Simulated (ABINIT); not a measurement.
# NbAgO3 (Pm-3m): G0W0 with ABINIT, start to end

Wanted: ground state, empty states, screening and self-energy for NbAgO3 (Pm-3m).

Method: LDA and many-body steps on it, plane waves, in ABINIT 10.8.3.

### 1. The structure

The structure is cubic, space group Pm-3m (No. 221). Conventional cell: a = 4.024 Å, b = 4.024 Å, c = 4.024 Å, α = 90.00°, β = 90.00°, γ = 90.00°. Nearest to Nb lie 6 O at 2.01 Å. Nearest to Ag lie 12 O at 2.85 Å. O has 2 Nb at 2.01 Å nearest. Farther neighbours and most contacts between anions are not listed.

Coordinates:

```cif
data_structure
_symmetry_space_group_name_H-M 'Pm-3m'
_symmetry_Int_Tables_number 221
_cell_length_a 4.0240
_cell_length_b 4.0240
_cell_length_c 4.0240
_cell_angle_alpha 90.000
_cell_angle_beta 90.000
_cell_angle_gamma 90.000
_cell_volume 65.16
loop_
_atom_site_label
_atom_site_type_symbol
_atom_site_symmetry_multiplicity
_atom_site_Wyckoff_symbol
_atom_site_fract_x
_atom_site_fract_y
_atom_site_fract_z
_atom_site_occupancy
Nb1 Nb 1 a 0.00000 0.00000 0.00000 1
Ag1 Ag 1 b 0.50000 0.50000 0.50000 1
O1 O 3 d 0.50000 0.00000 0.00000 1
```

The cell and positions are those that the Materials Project relaxed with its own functionals (PBE, PBE+U or r2SCAN), kept fixed.

### 2. Ground state

This step: ABINIT 10.8.3; DFT, LDA, plane waves, norm-conserving pseudopotentials.

The ground-state density comes first.

run.abi

```
acell 3*1.0 Angstrom
rprim 
  4.023986000000 0.000000000000 0.000000000000
  0.000000000000 4.023986000000 0.000000000000
  0.000000000000 0.000000000000 4.023986000000
ntypat 3
znucl 41 47 8
natom 5
typat 1 2 3 3 3
xred 
  0.000000000000 0.000000000000 0.000000000000
  0.500000000000 0.500000000000 0.500000000000
  0.500000000000 0.000000000000 0.000000000000
  0.000000000000 0.500000000000 0.000000000000
  0.000000000000 0.000000000000 0.500000000000
pp_dirpath "pseudos"
pseudos "Nb.upf, Ag.upf, O.upf"
ecut 39
ngkpt 6 6 6
nshiftk 1
shiftk 0 0 0
kptopt 1
chksymbreak 0
nband 31
occopt 1
tolvrs 1e-10
nstep 60
prtwf 0
optforces 0
optstress 0
indata_prefix "in"
outdata_prefix "out"
tmpdata_prefix "tmp"
```

The run is started by

```sh
$ OMP_NUM_THREADS=1 mpirun -n 4 abinit run.abi > log
```

Numbers of over 12 decimals in the logs are rounded to 6 here.

Log:

```text
.Version 10.8.3 of ABINIT. v10.8.2 released Aug 2026.

 Symmetries : space group Pm -3 m (#221); Bravais cP (primitive cubic)
================================================================================
 Values of the parameters that define the memory need of the present run
     intxc =       0    ionmov =       0      iscf =       7    lmnmax =       6
     lnmax =       6     mgfft =      45  mpssoang =       3    mqgrid =    3001
     natom =       5  nloc_mem =       1    nspden =       1   nspinor =       1
    nsppol =       1      nsym =      48    n1xccc =    2501    ntypat =       3
    occopt =       1   xclevel =       1
-    mband =          31        mffmem =           1         mkmem =           5
       mpw =        5141          nfft =       91125          nkpt =          20
================================================================================
  Rough estimation (10% accuracy) of disk space for files :
================================================================================

--------------------------------------------------------------------------------
------------- Echo of variables that govern the present computation ------------
--------------------------------------------------------------------------------
 -outvars: echo values of preprocessed input variables --------
            acell      1.8897261259E+00  1.8897261259E+00  1.8897261259E+00 Bohr

      chksymbreak           0
             ecut      3.90000000E+01 Hartree
-          fftalg         312

              ixc       -1012
              kpt      0.00000000E+00  0.00000000E+00  0.00000000E+00
                       1.66666667E-01  0.00000000E+00  0.00000000E+00
                       3.33333333E-01  0.00000000E+00  0.00000000E+00
                       5.00000000E-01  0.00000000E+00  0.00000000E+00
                       1.66666667E-01  1.66666667E-01  0.00000000E+00
                       3.33333333E-01  1.66666667E-01  0.00000000E+00
                       5.00000000E-01  1.66666667E-01  0.00000000E+00
                       3.33333333E-01  3.33333333E-01  0.00000000E+00
                       5.00000000E-01  3.33333333E-01  0.00000000E+00
   [... 9 further rows ...]
                       5.00000000E-01  5.00000000E-01  3.33333333E-01
                       5.00000000E-01  5.00000000E-01  5.00000000E-01
         kptrlatt        6    0    0      0    6    0      0    0    6
          kptrlen      4.56253888E+01
P           mkmem           5
            natom           5
            nband          31
            ngfft          45      45      45
             nkpt          20
            nstep          60
             nsym          48
           ntypat           3
              occ      2.000000  2.000000  2.000000  2.000000  2.000000  2.000000
                       2.000000  2.000000  2.000000  2.000000  2.000000  2.000000
                       2.000000  2.000000  2.000000  2.000000  2.000000  2.000000
                       2.000000  2.000000  2.000000  2.000000  2.000000  2.000000
                       2.000000  0.000000  0.000000  0.000000  0.000000  0.000000
                       0.000000
        optforces           0
        optstress           0
            prtwf           0
            rprim      4.0239860000E+00  0.0000000000E+00  0.0000000000E+00
[...]
spgroup         221

           tolvrs      1.00000000E-10

             xred      0.0000000000E+00  0.0000000000E+00  0.0000000000E+00
[...]
znucl       41.00000   47.00000    8.00000

================================================================================

 chkinp: Checking input parameters for consistency.

================================================================================
== DATASET  1 ==================================================================
-   mpi_nproc: 4, omp_nthreads: 1 (-1 if OMP is not activated)

--- !DatasetInfo
iteration_state: {dtset: 1, }
dimensions: {natom: 5, nkpt: 20, mband: 31, nsppol: 1, nspinor: 1, nspden: 1, mpw: 5141, }
cutoff_energies: {ecut:  39.0, pawecutdg:  -1.0, }
electrons: {nelect:   5.00000000E+01, charge:   0.00000000E+00, occopt:   1.00000000E+00, tsmear:   1.00000000E-02, }

 Real(R)+Recip(G) space primitive vectors, cartesian coordinates (Bohr,Bohr^-1):
 R(1)=  7.6042315  0.0000000  0.0000000  G(1)=  0.1315057  0.0000000  0.0000000
 R(2)=  0.0000000  7.6042315  0.0000000  G(2)=  0.0000000  0.1315057  0.0000000
 R(3)=  0.0000000  0.0000000  7.6042315  G(3)=  0.0000000  0.0000000  0.1315057
 Unit cell volume ucvol=  4.3970964E+02 bohr^3
 Angles (23,13,12)=  9.00000000E+01  9.00000000E+01  9.00000000E+01 degrees

 getcut: wavevector=  0.0000  0.0000  0.0000  ngfft=  45  45  45
         ecut(hartree)=     39.000   => boxcut(ratio)=   2.05826

--- Pseudopotential description ------------------------------------------------
- Nb Generated using ONCVPSP code by D. R. Hamann
- 41.00000  13.00000  180309                  znucl, zion, pspdat
12 -1012 2 -1 1640                            pspcod,pspxc,lmax,lloc,mmax
     nproj     2     2     2
  pspatm : epsatm=   15.61732872
         --- l  ekb(1:nproj) -->
[...]
pspatm: atomic psp has been read  and splines computed

- Ag Generated using ONCVPSP code by D. R. Hamann
- 47.00000  19.00000  180309                  znucl, zion, pspdat
12 -1012 2 -1 1484                            pspcod,pspxc,lmax,lloc,mmax
     nproj     2     2     2
  pspatm : epsatm=   27.75151743
         --- l  ekb(1:nproj) -->
[...]
pspatm: atomic psp has been read  and splines computed

- O Generated using ONCVPSP code by D. R. Hamann
-  8.00000   6.00000  201201                  znucl, zion, pspdat
12 -1012 2 -1 926                             pspcod,pspxc,lmax,lloc,mmax
     nproj     2     2     1
  pspatm : epsatm=    6.27558587
         --- l  ekb(1:nproj) -->
[...]
2   -1.033686
 pspatm: atomic psp has been read  and splines computed

   3.10978019E+03                                ecore*ucvol(ha*bohr**3)
--------------------------------------------------------------------------------

_setup2: Arith. and geom. avg. npw (full set) are    5112.764    5112.742

================================================================================

--- !BeginCycle
iteration_state: {dtset: 1, }
solver: {iscf: 7, nstep: 60, nline: 4, wfoptalg: 0, }
tolerances: {tolvrs: 1.00E-10, }

     iter   Etot(hartree)      deltaE(h)  residm     vres2
 ETOT  1  -265.97125285407    -2.660E+02 1.945E-01 2.693E+03
 ETOT  2  -262.75320684493     3.218E+00 7.180E-02 1.302E+04
 ETOT  3  -266.82880093602    -4.076E+00 2.713E-02 5.492E+02
 ETOT  4  -266.89221318789    -6.341E-02 4.125E-02 2.596E+02
 ETOT  5  -266.90266980823    -1.046E-02 2.274E-03 1.881E+02
 ETOT  6  -266.93848040897    -3.581E-02 3.170E-03 8.169E+00
 ETOT  7  -266.94079829122    -2.318E-03 6.980E-04 1.218E-01
 ETOT  8  -266.94076231891     3.597E-05 3.363E-04 2.705E-01
 ETOT  9  -266.94080905058    -4.673E-05 2.226E-04 4.209E-03
 ETOT 10  -266.94080966346    -6.129E-07 1.847E-04 6.937E-05
 ETOT 11  -266.94080968771    -2.425E-08 1.158E-04 1.345E-07
 ETOT 12  -266.94080968771    -3.013E-12 9.114E-05 2.716E-07
 ETOT 13  -266.94080968777    -5.201E-11 5.667E-05 8.144E-10
 ETOT 14  -266.94080968777    -7.844E-12 4.442E-05 9.082E-13

 At SCF step   14       vres2   =  9.08E-13 < tolvrs=  1.00E-10 =>converged.

--- !ResultsGS
iteration_state: {dtset: 1, }
comment   : Summary of ground state results
lattice_vectors:
- [  7.6042315,   0.0000000,   0.0000000, ]
- [  0.0000000,   7.6042315,   0.0000000, ]
- [  0.0000000,   0.0000000,   7.6042315, ]
lattice_lengths: [   7.60423,    7.60423,    7.60423, ]
lattice_angles: [ 90.000,  90.000,  90.000, ] # degrees, (23, 13, 12)
lattice_volume:   4.3970964E+02
convergence: {deltae: -7.844E-12, res2:  9.082E-13, residm:  4.442E-05, diffor:  0.000E+00, }
etotal    :  -2.66940810E+02
entropy   :   0.00000000E+00
fermie    :   2.14156995E-01
cartesian_stress_tensor: null
pressure_GPa: null
xred      :
- [  0.0000E+00,   0.0000E+00,   0.0000E+00, Nb]
- [  5.0000E-01,   5.0000E-01,   5.0000E-01, Ag]
- [  5.0000E-01,   0.0000E+00,   0.0000E+00,  O]
- [  0.0000E+00,   5.0000E-01,   0.0000E+00,  O]
- [  0.0000E+00,   0.0000E+00,   5.0000E-01,  O]
cartesian_forces: null
force_length_stats: {min: null, max: null, mean: null, }

 Integrated electronic density in atomic spheres:
 ------------------------------------------------
 Atom  Sphere_radius  Integrated_density
[...]
================================================================================

 ----iterations are completed or convergence reached----

 Mean square residual over all n,k,spin=   12.099E-08; max=  44.418E-06
 reduced coordinates (array xred) for    5 atoms
       0.000000000000      0.000000000000      0.000000000000
       0.500000000000      0.500000000000      0.500000000000
       0.500000000000      0.000000000000      0.000000000000
       0.000000000000      0.500000000000      0.000000000000
       0.000000000000      0.000000000000      0.500000000000
 rms dE/dt=  0.0000E+00; max dE/dt=  0.0000E+00; dE/dt below (all hartree)
    1       0.000000000000      0.000000000000      0.000000000000
    2       0.000000000000      0.000000000000      0.000000000000
    3       0.000000000000      0.000000000000      0.000000000000
    4       0.000000000000      0.000000000000      0.000000000000
    5       0.000000000000      0.000000000000      0.000000000000

 cartesian coordinates (angstrom) at end:
    1      0.000000     0.000000     0.000000
    2      2.011993     2.011993     2.011993
    3      2.011993     0.000000     0.000000
    4      0.000000     2.011993     0.000000
    5      0.000000     0.000000     2.011993
 length scales=  1.889726125908  1.889726125908  1.889726125908 bohr
              =  1.000000000000  1.000000000000  1.000000000000 angstroms
 prteigrs : about to open file out_EIG
 Fermi (or HOMO) energy (hartree) =   0.21416   Average Vxc (hartree)=  -0.44038
 Eigenvalues (hartree) for nkpt=  20  k points:
 kpt#   1, nband= 31, wtk=  0.00463, kpt=  0.0000  0.0000  0.0000 (reduced coord)
  -3.05157   -1.81064   -1.71387   -1.71387   -1.71387   -0.93303   -0.93303   -0.93303
  -0.41798   -0.39664   -0.39664    0.10770    0.10770    0.10770    0.15233    0.15233
   0.15515    0.15515    0.15515    0.16501    0.16501    0.16501    0.17375    0.17375
   0.17375    0.26780    0.26780    0.26780    0.26939    0.39725    0.39725
 prteigrs : prtvol=0 or 1, do not print more k-points.

--- !EnergyTerms
iteration_state     : {dtset: 1, }
comment             : Components of total free energy in Hartree
kinetic             :  1.03861638310258E+02
hartree             :  6.19266877515899E+01
xc                  : -4.82323477290264E+01
Ewald energy        : -1.82498249002306E+02
psp_core            :  7.07234938100159E+00
local_psp           : -2.06635366149742E+02
non_local_psp       : -2.43552224954894E+00
total_energy        : -2.66940809687773E+02
total_energy_eV     : -7.26382947722890E+03
band_energy         : -2.43342393724172E+01

== END DATASET(S) ==============================================================
================================================================================

 -outvars: echo values of variables after computation  --------
           etotal     -2.6694080969E+02
            nband          31
             nkpt          20
          spgroup         221
 [... the other variables as echoed above ...]

 Calculation completed.
```

It took 76 s on 4 MPI ranks of Arm Neoverse N1, shared host; peak memory 0.35 GiB.

Numbers from this step:

```
total energy               : -7263.8295 eV
gap                        : 1.309 eV
k of the valence top       : 0.5, 0.5, 0
k of the conduction bottom : 0.5, 0, 0
least direct gap           : 1.513 eV
```

The gap is indirect, with the least direct gap 0.20 eV higher.

(Part 1 of 3 ends here.)

[Paths, hosts, dates, memory and timing lines, banners, echoed tables and standing remarks are left out of the program output.]

[Logs are printed without paths, hosts, clocks, repeated set-up lines and the standing remarks that a program may print on its own settings, such as how far it seeks lower states.]

[Runs of the session that timed out or met a known fault of the program may be left out.]

[Hosts, paths, dates, database ids (printed as entryN), source tags and the programs' standing remarks are cut or masked in the printed files.]

[G0W0 gaps are taken among the corrected bands and points alone; a level outside them can change the order at an edge.]

[Where the unnamed code stands beside ABINIT at settings called matched, ABINIT's density can come from a denser mesh and the files from another edition; pairs whose starting gaps differed by over 0.03 eV were left out, so agreement reads better than it is.]
